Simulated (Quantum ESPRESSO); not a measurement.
# FeAgO2: magnetocrystalline anisotropy, part 2 of 2

Wanted: the anisotropy energy of FeAgO2 and its cost.

Quantum ESPRESSO 7.5; PBEsol; plane waves with PseudoDojo 0.4.1 SR PBEsol standard potentials, then spin–orbit coupling on the fully relativistic files of the same set.

So far: The starting structure; Collinear run on scalar-relativistic files; One pass along [001] on 6×6×6.

### 4. One pass along [100] on 6×6×6

Level of this step: PBEsol; plane waves with PseudoDojo 0.4 FR PBEsol standard potentials, spin-orbit coupling in one pass at the collinear potential (force theorem) (Quantum ESPRESSO).

The input, pass.in:

```
&CONTROL
  calculation = 'nscf'
  prefix = 'pwscf'
  outdir = './tmp'
  pseudo_dir = './pseudo_fr'
  disk_io = 'low'
/
&SYSTEM
  ibrav = 0
  celldm(1) = 8
  nat = 4
  ntyp = 3
  ecutwfc = 68
  nbnd = 64
  occupations = 'smearing'
  smearing = 'fd'
  degauss = 0.00367493
  noncolin = .true.
  lspinorb = .true.
  lforcet = .true.
  starting_magnetization(1) = 0.25
  angle1(1) = 90
  angle2(1) = 0
  starting_magnetization(2) = 0
  angle1(2) = 90
  angle2(2) = 0
  starting_magnetization(3) = 0
  angle1(3) = 90
  angle2(3) = 0
/
&ELECTRONS
  conv_thr = 8d-11
  electron_maxstep = 150
  mixing_beta = 0.3
  startingpot = 'file'
  startingwfc = 'random'
  diago_thr_init = 1d-09
  diago_full_acc = .true.
/
ATOMIC_SPECIES
Fe     55.8450 Fe.upf
Ag    107.8682 Ag.upf
O      15.9990 O.upf
CELL_PARAMETERS alat
   0.3589416665844    0.2072350678147    1.4637503607076
  -0.3589416665844    0.2072350678147    1.4637503607076
   0.0000000000000   -0.4144701356531    1.4637503607076
ATOMIC_POSITIONS crystal
Fe      0.5000000000    0.5000000000    0.5000000000
Ag      0.0000000000    0.0000000000    0.0000000000
O       0.1112000000    0.1112000000    0.1112000000
O       0.8888000000    0.8888000000    0.8888000000
K_POINTS automatic
6 6 6 0 0 0
```

Launch:

```sh
> OMP_NUM_THREADS=1 mpirun -n 4 pw.x -nk 4 -in pass.in > pass.out
```

Numbers of over 12 decimals in the logs are rounded to 6 here.

Log:

```text
     [... lines left out ...]
Program PWSCF v.7.5 starts
     [... lines left out ...]
     number of atoms/cell      =            4
     [... lines left out ...]
     number of electrons       =        47.00
     number of Kohn-Sham states=           64
     kinetic-energy cutoff     =      68.0000  Ry
     charge density cutoff     =     272.0000  Ry
     [... lines left out ...]
     Noncollinear calculation with spin-orbit
     [... lines left out ...]
      4 Sym. Ops., with inversion, found
     [... lines left out ...]
     number of k points=    68  Fermi-Dirac smearing, width (Ry)=  0.0037
     [... lines left out ...]
Spin angles Theta, Phi (degree) =  90.0000  0.0000
     [... lines left out ...]
 eband, Ef (eV) =   -638.414326        11.875803
     [... lines left out ...]
     the Fermi energy is    11.8758 ev
     (compare with:    11.8598 eV, computed in scf)
```

Wall time 5.5 min (4 MPI ranks of Intel Xeon Platinum 8259CL at 2.50GHz (Skylake/Cascade Lake), shared host); peak memory 0.91 GiB.

### 5. One pass along [001] on 10×10×10

Changes to pass.in since step 4:

```diff
@@ -21,10 +21,10 @@
   starting_magnetization(1) = 0.25
-  angle1(1) = 90
-  angle2(1) = 0
+  angle1(1) = 0
+  angle2(1) = -180
   starting_magnetization(2) = 0
-  angle1(2) = 90
-  angle2(2) = 0
+  angle1(2) = 0
+  angle2(2) = -180
   starting_magnetization(3) = 0
-  angle1(3) = 90
-  angle2(3) = 0
+  angle1(3) = 0
+  angle2(3) = -180
 /
@@ -53,2 +53,2 @@
 K_POINTS automatic
-6 6 6 0 0 0
+10 10 10 0 0 0
```

Log:

```text
     [... lines left out ...]
Program PWSCF v.7.5 starts
     [... lines left out ...]
     number of atoms/cell      =            4
     [... lines left out ...]
     number of electrons       =        47.00
     number of Kohn-Sham states=           64
     kinetic-energy cutoff     =      68.0000  Ry
     charge density cutoff     =     272.0000  Ry
     [... lines left out ...]
     Noncollinear calculation with spin-orbit
     [... lines left out ...]
     12 Sym. Ops., with inversion, found
     [... lines left out ...]
     number of k points=   116  Fermi-Dirac smearing, width (Ry)=  0.0037
     [... lines left out ...]
Spin angles Theta, Phi (degree) =   0.0000********
     [... lines left out ...]
     the Fermi energy is    11.8735 ev
     (compare with:    11.8598 eV, computed in scf)
```

It took 9 min on 4 MPI ranks; peak memory 1.2 GiB.

### 6. One pass along [100] on 10×10×10

Changes to pass.in since step 5:

```diff
@@ -21,10 +21,10 @@
   starting_magnetization(1) = 0.25
-  angle1(1) = 0
-  angle2(1) = -180
+  angle1(1) = 90
+  angle2(1) = 0
   starting_magnetization(2) = 0
-  angle1(2) = 0
-  angle2(2) = -180
+  angle1(2) = 90
+  angle2(2) = 0
   starting_magnetization(3) = 0
-  angle1(3) = 0
-  angle2(3) = -180
+  angle1(3) = 90
+  angle2(3) = 0
 /
```

Log:

```text
     [... lines left out ...]
Program PWSCF v.7.5 starts
     [... lines left out ...]
     number of atoms/cell      =            4
     [... lines left out ...]
     number of electrons       =        47.00
     number of Kohn-Sham states=           64
     kinetic-energy cutoff     =      68.0000  Ry
     charge density cutoff     =     272.0000  Ry
     [... lines left out ...]
     Noncollinear calculation with spin-orbit
     [... lines left out ...]
      4 Sym. Ops., with inversion, found
     [... lines left out ...]
     number of k points=   282  Fermi-Dirac smearing, width (Ry)=  0.0037
     [... lines left out ...]
Spin angles Theta, Phi (degree) =  90.0000  0.0000
     [... lines left out ...]
     the Fermi energy is    11.8730 ev
     (compare with:    11.8598 eV, computed in scf)
```

Run time: 22 min. Hardware: 4 MPI ranks; peak memory 2.2 GiB; 87 min of CPU time.

### 7. The smearing term

The sum of energies times occupations is what pw.x prints as eband (for fewer than 100 k points). With Fermi–Dirac smearing the quantity to compare holds −TS as well, computed here from the energies and weights in the run's XML file (meV a cell, from the first axis, mesh 10×10×10):

| axis | plain sum | −TS | free energy |
| --- | --- | --- | --- |
| [001] | 0.0000 | 0.0000 | 0.0000 |
| [100] | 0.7213 | -0.1861 | 0.5351 |

### 8. Anisotropy

A pass yields neither state nor moment: for the force theorem these columns are the collinear run's. Anisotropy, by row:

| way | mesh | axis | state | energy less the first axis' (meV a primitive cell) | largest spin moment (μB) | CPU time (s) |
| --- | --- | --- | --- | --- | --- | --- |
| force theorem | 6x6x6 | [001] | ferromagnetic | 0 | 3.714 | 637.3 |
| force theorem | 6x6x6 | [100] | ferromagnetic | 0.4407 | 3.714 | 1324 |
| force theorem | 10x10x10 | [001] | ferromagnetic | 0 | 3.714 | 2149 |
| force theorem | 10x10x10 | [100] | ferromagnetic | 0.5351 | 3.714 | 5235 |

### 9. What came out

```
state                                         : ferromagnetic
largest spin moment                           : 3.71 μB
easy axis of those tried, on this mesh        : [001]
energy along [100] less [001] (force theorem) : 0.535 meV a primitive cell, 1.7 MJ/m³
```

On 10×10×10, leaving out the smearing term would shift a difference by 0.19 meV, against 0.54 meV for the largest. On this mesh the moments prefer [001] among the axes tried. By the force theorem the difference for the second axis goes 0.44 meV on 6×6×6 and 0.54 meV on 10×10×10, so it has not settled with the mesh. Shape anisotropy is not included. The moments were started parallel in the primitive cell; if the crystal orders otherwise, its anisotropy is another. No Hubbard term acts here. In such compounds local and semilocal functionals without one often delocalise the d electrons, and can shrink or lose moments and miss the size, sign and order of the couplings. The cutoff lies under the 90 Ry that these files are usually run at. The smearing term is large for its width, so states at the Fermi level are partly filled: at this level the cell is a metal or has a gap of a few widths at most.

[Logs and program files are shortened in this print: banners, set-up blocks, solver, clock and traceback lines can be left out without a mark of their own.]

[Logs are printed without paths, hosts, clocks, repeated set-up lines and the standing remarks that a program may print on its own settings, such as how far it seeks lower states.]

[Hosts, paths, dates, database ids (printed as entryN), source tags and the programs' standing remarks are cut or masked in the printed files.]

[Where a cell is said to come from a database of computed structures, the database is the Materials Project.]
